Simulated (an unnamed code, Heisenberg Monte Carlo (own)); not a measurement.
# NaNiO2: the spin model worked by hand

Task: from a short table of exchange couplings for NaNiO2, derive the molecular field and what follows from it.

Calculated with the unnamed code; PBEsol with U = 6 eV on Ni d; plane-wave spin-polarised DFT, collinear, default PAW files, exchange couplings from one run's states.

**Measured values to reproduce.**

“Ordering and Spin Waves in NaNiO2 : A Stacked Quantum Ferromagnet” (2004, arxiv:cond-mat/0409727) reports for NaNiO2, monoclinic Jahn-Teller distorted layered structure, by SQUID susceptibility and neutron diffraction (30 g polycrystalline, solid-state synthesis in O2): ordering temperature (Neel temperature) about 23 K [rounded order parameter near the transition; FC/ZFC splitting below about 10 K indicates …].

## Step 1: Set-up

It takes space group C2/m (No. 12, monoclinic). The conventional cell has a = 5.330 Å, b = 2.860 Å, c = 5.590 Å, α = 90.00°, β = 110.50°, γ = 90.00°. Nearest to Na lie 6 O at 2.29 to 2.34 Å. Nearest to Ni lie 6 O at 1.95 to 2.17 Å. Nearest to O lie 3 Ni at 1.95 to 2.17 Å and 3 Na at 2.29 to 2.34 Å. Farther neighbours and most contacts between anions are not listed.

## Step 2: What the run gave

input.yaml reads:

```yaml
crystal:
  lattice:
    - [5.33, -2.86, 0.0]
    - [5.33, 0.0, 0.0]
    - [-1.9576592612, 0.0, 5.2359975379]
  atoms:
    - { symbol: Na, position: [0.0, 0.5, 0.5] }
    - { symbol: Na, position: [0.5, 0.5, 0.5] }
    - { symbol: Ni, position: [0.0, 0.0, 0.0], spin: 1.1 }
    - { symbol: Ni, position: [0.5, 0.0, 0.0], spin: -1.1 }
    - { symbol: O, position: [0.0, 0.278, 0.795] }
    - { symbol: O, position: [0.5, 0.278, 0.795] }
    - { symbol: O, position: [0.0, 0.722, 0.205] }
    - { symbol: O, position: [0.5, 0.722, 0.205] }
magnetization:
  spin_polarized: true
kpoints:
  mp_grid: { grid: [6, 12, 6] }
  band_path:
    path:
      - [0.0, 0.0, 0.0]
      - [-0.5, 0.0, 0.0]
      - [-0.5, 0.0, 0.5]
      - [0.0, 0.0, 0.5]
      - [0.0, 0.0, 0.0]
      - [-0.5, -0.5, 0.5]
      - [-1.0, -0.5, 0.5]
    npoints: 11
hamiltonian:
  xc: pbesol
  hubbard:
    sites: [{ species: Ni, l: d, u_eff: 6.0, starting_ns: occupation_matrices }]
scf:
  occupations: { method: fermi_dirac, width: 0.05 }
  lower_state_search: "off"
output:
  write_bands: true
  eigenstates:
    nscf_kmesh: { grid: [7, 14, 6] }
    top_band: c78
    exchange_couplings: { magnetic: [{ species: Ni }] }
checkpoint:
  read: ground.run
```

The run is started by

```sh
$ dft run input.yaml --threads 4 --pin off --max-ram 8192MiB --backend cpu --events-out ev --progress --plain --runs-dir out
```

Numbers of over 12 decimals in the logs are rounded to 6 here.

Output:

```text
[...]
k-point 0 ↑: bands = [... 35 lower, 7.4994, 7.6875, 7.9052, 8.5953, 9.8278, 11.4948, 11.7058, 13.2134, ... 6 higher]
  k-point 1 ↑: bands = [... 35 lower, 7.3008, 7.6703, 7.8595, 8.5641, 9.8348, 11.4993, 11.7104, 13.5501, ... 6 higher]
  k-point 2 ↑: bands = [... 35 lower, 6.9612, 7.6359, 7.7974, 8.5052, 9.8480, 11.5085, 11.7112, 14.3852, ... 6 higher]
  k-point 133 ↓: bands = [... 35 lower, 7.3399, 7.4862, 7.5113, 7.5501, 9.7772, 11.3093, 11.4760, 15.9573, ... 6 higher]
Occupation matrices written to <dir>
[key lines of the parts left out:]
SCF converged after 20 iterations
Magnetization: 0.0000 μB (39.0000 up, 39.0000 down)
Free energy (F): -16799.511446 eV
Fermi energy:    8.737868 eV
```

Wall time 44 min (4 threads of Arm Neoverse V2, shared host); peak memory 2.9 GiB; 3 h of CPU time.

This run about the antiferromagnetic state, at constrained moments, gave the couplings below. The convention is E = −Σ J_ij e_i·e_j over ordered pairs of unit vectors, so every pair counts twice and J > 0 favours parallel moments. The Ni atoms that carry the moments see the same couplings, so one of them stands for all; s is +1 for neighbours whose moment is parallel in this state and −1 for opposed ones.

| distance (Å) | neighbours z | s | J (meV) |
| --- | --- | --- | --- |
| 2.86 | 2 | +1 | 2.55 |
| 3.02 | 4 | -1 | -0.666 |
| 5.05 | 4 | -1 | 0.0303 |
| 5.33 | 2 | +1 | -0.0676 |
| 5.47 | 4 | -1 | 0.0262 |
| 5.59 | 2 | +1 | -0.00493 |
| 5.72 | 2 | +1 | -0.00193 |
| 6.05 | 4 | +1 | 0.89 |
| 6.23 | 2 | +1 | 0.0721 |
| 6.28 | 4 | +1 | 0.194 |

Shells beyond 6.28 Å are left out: from this cut on the running sum stays, over the next shells, within 2.5 % of the sum out to 11.5 Å, so closeness to the program's value is partly built in; the exercise shows the formula.

## Step 3: Mean-field temperature

In mean field each spin sees h = 2 J₀ m along its own direction, with J₀ = Σ z s J (the 2 comes from counting each pair twice). For classical unit spins m = coth x − 1/x with x = h/k_BT, which is x/3 for small x, so order sets in at k_BT = 2 J₀/3.

| distance (Å) | z × s × J | term (meV) | running J₀ (meV) | 2 J₀/3k_B (K) |
| --- | --- | --- | --- | --- |
| 2.86 | 2 × (+1) × (2.55) | 5.1 | 5.1 | 39.5 |
| 3.02 | 4 × (-1) × (-0.666) | 2.66 | 7.76 | 60.1 |
| 5.05 | 4 × (-1) × (0.0303) | -0.121 | 7.64 | 59.1 |
| 5.33 | 2 × (+1) × (-0.0676) | -0.135 | 7.51 | 58.1 |
| 5.47 | 4 × (-1) × (0.0262) | -0.105 | 7.40 | 57.3 |
| 5.59 | 2 × (+1) × (-0.00493) | -0.00986 | 7.39 | 57.2 |
| 5.72 | 2 × (+1) × (-0.00193) | -0.00386 | 7.39 | 57.2 |
| 6.05 | 4 × (+1) × (0.89) | 3.56 | 10.9 | 84.7 |
| 6.23 | 2 × (+1) × (0.0721) | 0.144 | 11.1 | 85.8 |
| 6.28 | 4 × (+1) × (0.194) | 0.776 | 11.9 | 91.8 |

With k_B = 0.08617 meV/K: T = 2 × 11.87 / (3 × 0.08617) = 91.8 K. The program, summing all shells, gives 91.9 K.

## Step 4: A check against total energies

The energy of a collinear order is −Σ z s J a spin, with the signs s of that order. Summed by program over every pair out to 11.5 Å, against the free energies of self-consistent runs at a smearing of 0.05 eV (meV a magnetic atom, above «antiferro q=(1/2,1/2,0) +−»; q in fractions of the reciprocal vectors of the smallest cell):

| typed order | from the couplings | self-consistent | largest moment (μB) |
| --- | --- | --- | --- |
| antiferro q=(1/2,1/2,1/2) +− | 1.87 | 1.88 | 1.14 |
| ferro + | 4.93 | 3.00 | 1.15 |
| antiferro q=(0,0,1/2) +− | 6.66 | 5.74 | 1.14 |
| antiferro q=(0,1/2,1/2) +− | 12.4 | 11.5 | 1.11 |
| antiferro q=(0,1/2,0) +− | 14.1 | 13.5 | 1.10 |

## Step 5: What came out

```json
{
 "J₀ from the table": "11.9 meV",
 "mean-field temperature by hand": "91.8 K",
 "mean-field temperature of the program": "91.9 K"
}
```

In words: The table gives J₀ = 11.9 meV and a mean-field temperature of 91.8 K, 0.065 % from the program's value. Summed by distance, the neighbours at 2.86 Å support the order most, with 5.1 meV. The couplings miss the energies of the other orders by up to 64 %; leaving out the last 1 Å of pairs moves the sums by up to 0.0299 meV. Fluctuations lower the estimate: 66.0 K by Tyablikov, 66.6 K by Monte Carlo (own code), smoothed heat-capacity peak and 72.8 K by its susceptibility peak, against 91.9 K in mean field. Possible causes of the miss against experiment: the U used is a customary value.

**Limits.** The temperatures are classical; the common factor (S+1)/S = 3 would raise each of them and widen every miss. On simple test lattices, Monte Carlo cells of this size put the heat-capacity peak about 5 % under the transition. This exercise is set only for crystals whose listed pairs give the program's mean-field value within 4 %, so that agreement is no test of the method. Temperatures are for classical spins of fixed length. The cell is a database entry; whether it is the phase that this substance takes at low temperature was not checked, so the results belong to this structure alone. The program's own search for lower states was off in the run that this rests on.

Computed beside measured:

```
                quantity  measured  mean field, by hand        Tyablikov  Monte Carlo (own code), smoothed heat-capacity peak  its susceptibility peak
ordering temperature (K)        23      91.8 (+299.3 %)  66.0 (+186.9 %)                                      66.6 (+189.5 %)          72.8 (+216.4 %)
```

Measured values from arxiv:cond-mat/0409727 (2004).

How well it matches: For the ordering temperature, of the levels listed nearest comes Tyablikov (+186.9 %, a clear miss) and farthest mean field, by hand (+299.3 %, a clear miss). No cell relaxation is part of this session.

[Logs and program files are shortened in this print: banners, set-up blocks, solver, clock and traceback lines can be left out without a mark of their own.]

[Logs are printed without paths, hosts, clocks, repeated set-up lines and the standing remarks that a program may print on its own settings, such as how far it seeks lower states.]

[Hosts, paths, dates, database ids (printed as entryN), source tags and the programs' standing remarks are cut or masked in the printed files.]

[Where a cell is said to come from a database of computed structures, the database is the Materials Project.]
